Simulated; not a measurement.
## Computing U for Eu and Ni in EuNiGe3

Aim: a Hubbard U for Eu and Ni in EuNiGe3 from linear response.

Program: an electronic-structure code. Level of theory: functionals named at each step; plane waves, collinear spin, no spin–orbit coupling. Results are calculated unless marked as measured.

**1. The structure**

Symmetry: I4mm, No. 107, tetragonal system. The conventional cell has a = 4.332 Å, b = 4.332 Å, c = 9.813 Å, α = 90.00°, β = 90.00°, γ = 90.00°. Nearest to Eu lie 12 Ge at 3.17 to 3.30 Å and 5 Ni at 3.38 to 3.42 Å. Nearest to Ni lie 5 Ge at 2.33 to 2.37 Å and 5 Eu at 3.38 to 3.42 Å. Nearest to Ge lie 2 Ni at 2.37 Å and 6 Ge at 2.70 to 3.06 Å and 4 Eu at 3.24 to 3.30 Å. Nearest to Ge lie 1 Ni at 2.33 Å and 4 Ge at 2.70 Å and 4 Eu at 3.17 Å. Farther neighbours are not listed.

The cell comes from a database of computed structures, and need not be the one that the compound takes in experiment.

**2. The reference order**

The response depends on the magnetic state, so a state is chosen first, with a typed U.

One start converged, under PBE with U = 6.12 eV on Eu f.

The input, input.yaml:

```yaml
crystal:
  lattice:
    - [-2.16576158, 2.16576158, 4.90647987]
    - [2.16576158, -2.16576158, 4.90647987]
    - [2.16576158, 2.16576158, -4.90647987]
  atoms:
    - { symbol: Eu, position: [0.00163299, 0.00163299, 0.0], spin: 7.0 }
    - { symbol: Ni, position: [0.34593768, 0.34593768, 0.0], spin: 1.0 }
    - { symbol: Ge, position: [0.24737291, 0.74737291, 0.5] }
    - { symbol: Ge, position: [0.74737291, 0.24737291, 0.5] }
    - { symbol: Ge, position: [0.58318451, 0.58318451, 0.0] }
magnetization:
  spin_polarized: true
kpoints:
  mp_grid: { grid: [13, 13, 13] }
hamiltonian:
  xc: pbe
  hubbard: { sites: [{ species: Eu, l: f, u_eff: 6.12 }] }
scf:
  occupations: { method: fermi_dirac, width: 0.1 }
output:
  eigenvalues: true
```

Launch:

```bash
$ dft run input.yaml --threads 2 --pin off --max-ram 5120MiB --backend cpu --events-out ev --progress --plain --runs-dir out
```

Numbers of over 12 decimals in the logs are rounded to 6 here.

The log of the run:

```text
Eu: projections on atomic orbitals take those of the free atom [Kr 4d10] 4f7 5s2 5p6 5d0 6s2, of charge +0.00 (hamiltonian.pseudopotentials.projection_atoms); the dataset's partial waves leave at most 1.0e-3 of an orbital's norm unspanned inside its sphere
Ni: projections on atomic orbitals take those of the free atom [Ne] 3s2 3p6 3d8 4s2, of charge +0.00 (hamiltonian.pseudopotentials.projection_atoms); the dataset's partial waves leave at most 1.6e-6 of an orbital's norm unspanned inside its sphere
Ge: projections on atomic orbitals take those of the free atom [Ar] 3d10 4s2 4p2, of charge +0.00 (hamiltonian.pseudopotentials.projection_atoms); the dataset's partial waves leave at most 1.2e-6 of an orbital's norm unspanned inside its sphere
Engine: dft, aarch64-unknown-linux-gnu
Pseudopotentials: kind: paw
Pseudopotential: Eu, paw, valence charge 17, recommended cutoff 420 eV (normal), Eu.paw
Pseudopotential: Ni, paw, valence charge 18, recommended cutoff 420 eV (normal), Ni.paw
Pseudopotential: Ge, paw, valence charge 14, recommended cutoff 420 eV (normal), Ge.paw
Functional definition: PBE
  parameter kappa = 0.804
  parameter beta = 0.066725
  exchange = pbe_x(kappa = kappa, mu = beta*pi^2/3)
  correlation = pbe_c(beta = beta)
Crystal: 5 atoms, lattice volume = 92.056 Å³
Basis set: ecut = 420 eV, 1761 PW (Γ)
Bands: 52, of which v1, the nominal top of the filled ones, is band 39 counted from 1 (38 counted from 0)
Symmetry: 8 space group operations
Space group: I4mm (ITA 107), of the structure as read, at distance tolerance 4.5e-5 Å
[...]
Magnetization: 6.9625 μB (41.9812 up, 35.0188 down)
Absolute magnetization: 7.1765 μB (∫|ρ↑−ρ↓|, with the PAW one-centre terms)
Spin contamination: 0.1120 ħ² per cell (⟨S²⟩ above its minimum at these occupations)
Per-site moments (μB) at R_I (Å): [(6.883156, 1.305839), (-0.030970, 0.960339), (-0.013402, 0.978419), (-0.013402, 0.978419), (-0.011350, 0.960339)]
Free energy (F): -27493.405556 eV
Harris-Foulkes:  -27493.405556 eV  (|F-HF|=3.28e-8)
Internal energy: -27493.349966 eV  (E = F + TS)
E sigma→0 (E₀):  -27493.377761 eV
Entropy (-TS):   -0.055591 eV (-11.118 meV/atom)
Fermi energy:    13.236320 eV
--- Per-component energies (eV) ---
  E_band       = -600.502537
  E_kinetic    = 974.353457
  E_local      = -12587.854391  (includes V_loc(G=0)·N_el)
  E_nonlocal   = 2365.587805
  E_hartree    = 5432.555667
  E_xc         = -492.268926
  E_vxc        = -510.825302  (∫ρ·V_xc dr)
  E_hubbard    = 0.223011  (on-site DFT+U / exact-exchange correction)
  E_vhub       = -20.847275  (the Hubbard potential's part of the band-sum identity)
  E_paw        = -14077.676349  (= ΣΔE_a)
  E_vpaw       = -1686.015446  (= ΣTr[D̂ρ^β])
  E_aug_tail   = 0.001451  (compensation charges beyond the density's cutoff)
  E_ewald      = -9108.271691
  E_smearing   = -0.055591  (= −TS)
  E_closure    = 0.000000  (closes the sum)
  Σ components = -27493.405556   (vs F -27493.405556, Δ=0.00e0)
--- Band table (eV; the first three rows and the last of 392) ---
  k-point 0 ↑: bands = [... 35 lower, 11.2747, 11.3907, 11.4676, 11.5319, 11.7574, 11.7574, 13.4785, 13.7776, ... 9 higher]
  k-point 1 ↑: bands = [... 35 lower, 11.2737, 11.3511, 11.4842, 11.4910, 11.8241, 11.8870, 12.9789, 13.1006, ... 9 higher]
  k-point 2 ↑: bands = [... 35 lower, 11.2697, 11.3270, 11.4658, 11.5347, 11.9040, 12.0198, 12.1571, 12.9047, ... 9 higher]
  k-point 195 ↓: bands = [... 35 lower, 14.5983, 15.0602, 15.8767, 15.9531, 16.2225, 16.2636, 16.9794, 17.3365, ... 9 higher]
Occupation matrices written to <dir>
[key lines of the parts left out:]
SCF converged after 20 iterations (10 of them in the search for the orbital order of the open f shells)
```

The job ended after 5 min (2 threads of Arm Neoverse V2, shared host; peak memory 1.9 GiB; 9.6 min of CPU time).

Spin moment in the sphere by atom:

```tsv
atom	spin moment in the sphere (μB)
Eu1	6.88
Ni2	-0.03
Ge3	-0.01
Ge4	-0.01
Ge5	-0.01
```

**3. PBE**

A run without U, to see what the plain functional makes of this start.

input.yaml, the sections that differ from step 2:

```yaml
crystal:
  lattice:
    - [-2.16576158, 2.16576158, 4.90647987]
    - [2.16576158, -2.16576158, 4.90647987]
    - [2.16576158, 2.16576158, -4.90647987]
  atoms:
    - { symbol: Eu, position: [0.00163299, 0.00163299, 0.0], spin: 7.6 }
    - { symbol: Ni, position: [0.34593768, 0.34593768, 0.0] }
    - { symbol: Ge, position: [0.24737291, 0.74737291, 0.5] }
    - { symbol: Ge, position: [0.74737291, 0.24737291, 0.5] }
    - { symbol: Ge, position: [0.58318451, 0.58318451, 0.0] }
hamiltonian:
  xc: pbe
# magnetization, kpoints, scf, output: as in step 2
```

The log of the run:

```text
Warning: where an SCF of this run starts from atoms to list the orders of its open shells, Eu (site 0, from 0) starts with 6.32 μB on its 4f shell and 0.68 μB on its 5d shell, in the place of the 7.60 μB that the deck gives it: its open shells can hold no more by Hund's first rule. To start from spheres of the given moment, type scf.initial_density.shell_occupations: []
[...]
Crystal: 5 atoms, lattice volume = 92.056 Å³
Basis set: ecut = 420 eV, 1761 PW (Γ)
Bands: 51, of which v1, the nominal top of the filled ones, is band 39 counted from 1 (38 counted from 0)
Symmetry: 8 space group operations
[...]
k-points: 196 of 2197 (time reversal used)
[...]
Starting moments: Σ|m| = 7.6 μB on 1 of 5 sites
[...]
SCF iter  16: F=-27493.891914 eV  HF=-27493.891914 eV  |F-HF|=6.23e-8  |Δ(HF+E_count)|=   4.22e-9  Δρ=5.14e-6 (↑5.14e-6 ↓3.74e-6)  dr2=6.21e-8  dr2_m=2.35e-9  M=6.715 μB ∫|m|=6.953 μB  ethr=5.99e-11  ⟨swp⟩=7.4  Hψ=58536  notcnv=0
SCF 1 converged in 16 iterations: F = -27493.891914 eV  dr2 = 6.21e-8
[...]
SCF converged after 16 iterations
Magnetization: 6.7149 μB (41.8575 up, 35.1425 down)
Absolute magnetization: 6.9535 μB (∫|ρ↑−ρ↓|, with the PAW one-centre terms)
[...]
Per-site moments (μB) at R_I (Å): [(6.667683, 1.305839), (-0.029257, 0.960339), (-0.014834, 0.978419), (-0.014834, 0.978419), (-0.012445, 0.960339)]
Free energy (F): -27493.891914 eV
[...]
Internal energy: -27493.789087 eV  (E = F + TS)
E sigma→0 (E₀):  -27493.840500 eV
Entropy (-TS):   -0.102827 eV (-20.565 meV/atom)
Fermi energy:    13.405451 eV
[...]
--- Band table (eV; the first three rows and the last of 392) ---
  k-point 0 ↑: bands = [... 35 lower, 12.6314, 12.9242, 12.9242, 12.9301, 12.9828, 13.0006, 13.4886, 13.9571, ... 8 higher]
  k-point 1 ↑: bands = [... 35 lower, 12.5574, 12.9216, 12.9229, 12.9360, 12.9717, 13.0009, 13.2233, 13.4246, ... 8 higher]
  k-point 2 ↑: bands = [... 35 lower, 12.5753, 12.9143, 12.9200, 12.9366, 12.9454, 12.9947, 13.0798, 13.2411, ... 8 higher]
  k-point 195 ↓: bands = [... 35 lower, 14.6276, 14.9696, 15.6978, 15.7596, 16.1516, 16.1561, 16.7287, 16.9909, ... 8 higher]
```

Run time: 2.8 min. Hardware: 2 threads; peak memory 1.3 GiB.

This step gave:

| Property | Result |
| --- | --- |
| magnetization | 6.715 μB |
| final state | ferromagnetic |
| largest moment | 6.668 μB |

**4. PBE, one cell**

The cheapest recipe shifts the site in the one cell.

Changes to input.yaml since step 3:

```diff
@@ -14,5 +14,9 @@
 kpoints:
-  mp_grid: { grid: [13, 13, 13] }
+  mp_grid: { grid: [9, 9, 9] }
 hamiltonian:
   xc: pbe
+  hubbard:
+    sites:
+      - { species: Eu, l: f, u_eff: linear-response }
+      - { species: Ni, l: d, u_eff: linear-response }
 scf:
```

The log of the run:

```text
[...]
davidson cushion auto → off  (block headroom 8 ≥ Hubbard manifold empty extent 5; pin scf.eigensolver.cushion to override)
LR-U cycle 1: input U_eff = [0.000, 0.000] eV
Crystal: 5 atoms, lattice volume = 92.056 Å³
Basis set: ecut = 420 eV, 1761 PW (Γ)
Bands: 51, of which v1, the nominal top of the filled ones, is band 39 counted from 1 (38 counted from 0)
Symmetry: 8 space group operations
[...]
k-points: 75 of 729 (time reversal used)
[...]
Starting moments: Σ|m| = 7.6 μB on 1 of 5 sites
[...]
SCF iter   9: F=—  HF=-27493.834127 eV  |F-HF|=—  |Δ(HF+E_count)|=   6.44e-2  Δρ=9.03e-4 (↑9.03e-4 ↓7.63e-4)  dr2=1.58e-3  dr2_m=1.14e-4  M=6.727 μB ∫|m|=6.957 μB  β_m=0.30  ethr=2.18e-6  ⟨swp⟩=2.7  Hψ=29225  notcnv=0  defer=1
[...]
spin-set hold released at iteration 9 (site moments contracting): the magnetisation degrees of freedom join the quasi-Newton model from the next iteration; the mixer history was flushed
SCF iter  10: F=—  HF=-27493.861720 eV  |F-HF|=—  |Δ(HF+E_count)|=   2.76e-2  Δρ=7.53e-4 (↑6.54e-4 ↓7.53e-4)  dr2=7.60e-4  dr2_m=1.72e-4  M=6.723 μB ∫|m|=6.953 μB  β_m=0.60  ethr=2.06e-6  ⟨swp⟩=3.0  Hψ=14790  notcnv=0
[...]
SCF iter  24: F=-27493.889588 eV  HF=-27493.889588 eV  |F-HF|=1.46e-11  |Δ(HF+E_count)|=  7.28e-11  Δρ=5.38e-8 (↑5.38e-8 ↓5.30e-8)  dr2=8.07e-12  dr2_m=5.63e-13  M=6.721 μB ∫|m|=6.952 μB  ethr=1.92e-12 (applied; sched 1.49e-12)  ⟨swp⟩=2.0  Hψ=27064  notcnv=0
Converged-ψ floor refinement (derivative, response, wavefunction or occupation consumer): ⟨swp⟩=2.0  Hψ=13532  notcnv=0
SCF 1 converged in 24 iterations: F = -27493.889588 eV  dr2 = 8.07e-12
[...]
SCF 2 converged in 13 iterations: F = -27493.805057 eV  dr2 = 5.96e-13
[...]
eigensolver tolerance schedule calibrated: the retry pair's looser diagonalisation under-reported the residual by θ = 0.21 (0.11/decade); ethr = c·dr2/N_el runs at the constant in force after the calibration composes with the one it found (an armed cap, an earlier calibration), c = 8.8e-2
[...]
SCF 3 converged in 13 iterations: F = -27493.778665 eV  dr2 = 4.16e-12
LR-U cycle 1: largest |computed − input| of the U and V asked for = 8.9342 eV
LR-U result after 1 cycle(s), on one cell, whose images are shifted too, at d_alpha = 0.0125 eV:
  orbit [0]: n₀ = 6.7633, χ₀ = -0.6759 eV⁻¹, χ = -0.1304 eV⁻¹, U = 6.165 eV (written back: yes)
[...]
Signs of the perturbation — each orbit's converged response is one sign's alone; on orbit [0], the minus sign is not solved: the plus sign's trace and free energy read its response alike; on orbit [1], the minus sign is not solved: the plus sign's trace and free energy read its response alike
[...]
spin-set hold released at iteration 13 (settled: charge residual and site-moment steps within their bounds): the magnetisation degrees of freedom join the quasi-Newton model from the next iteration; the mixer history was flushed
[...]
SCF 4 converged in 19 iterations: F = -27489.492635 eV  dr2 = 4.71e-8
[...]
SCF converged after 19 iterations
Magnetization: 6.9746 μB (41.9873 up, 35.0127 down)
Absolute magnetization: 7.1644 μB (∫|ρ↑−ρ↓|, with the PAW one-centre terms)
[...]
Per-site moments (μB) at R_I (Å): [(6.883342, 1.305839), (-0.013039, 0.960339), (-0.013763, 0.978419), (-0.013763, 0.978419), (-0.012529, 0.960339)]
Free energy (F): -27489.492635 eV
[...]
Internal energy: -27489.440830 eV  (E = F + TS)
E sigma→0 (E₀):  -27489.466733 eV
Entropy (-TS):   -0.051805 eV (-10.361 meV/atom)
Fermi energy:    13.065337 eV
[...]
--- Band table (eV; the first three rows and the last of 150) ---
  k-point 0 ↑: bands = [... 35 lower, 10.9923, 11.1030, 11.1030, 11.1248, 11.2641, 11.2855, 13.1767, 13.8034, ... 8 higher]
  k-point 1 ↑: bands = [... 35 lower, 11.0575, 11.0970, 11.1060, 11.1748, 11.3763, 11.6215, 12.5104, 12.6378, ... 8 higher]
  k-point 2 ↑: bands = [... 35 lower, 11.0784, 11.1063, 11.1208, 11.1973, 11.4124, 11.4179, 11.5416, 13.5523, ... 8 higher]
  k-point 74 ↓: bands = [... 35 lower, 14.3800, 15.0177, 15.6906, 15.9325, 15.9375, 16.1782, 17.1691, 17.3130, ... 8 higher]
Occupation matrices written to <dir>
```

Wall time 4.9 min (2 threads); peak memory 1 GiB.

Bare and screened response, and U:

```tsv
site	electrons	χ₀ (1/eV)	χ (1/eV)	U (eV)
Eu1	6.763	-0.6759	-0.1304	6.17
Ni2	8.874	-0.4686	-0.09010	8.93
```

For Eu1 the on-site elements alone give 1/χ₀ − 1/χ = 6.19 eV, the inverses of the full matrices 6.08 eV, and the program reports 6.17 eV, after an interpolation towards a dense mesh that it makes on unshifted meshes and on single cells of several shells. The state, moments and gap printed next belong to the closing SCF at this U.

Read from the output:

```
magnetization  : 6.975 μB
final state    : ferromagnetic
largest moment : 6.883 μB
```

U on Eu is 6.17 eV. All images of the site are shifted together here, so the value is not converged.

(Part 1 of 2 ends here.)

[Logs and program files are shortened in this print: banners, set-up blocks, solver, clock and traceback lines can be left out without a mark of their own.]

[Logs are printed without paths, hosts, clocks, repeated set-up lines and the standing remarks that a program may print on its own settings, such as how far it seeks lower states.]

[Hosts, paths, dates, database ids (printed as entryN), source tags and the programs' standing remarks are cut or masked in the printed files.]

[Where a cell is said to come from a database of computed structures, the database is the Materials Project.]
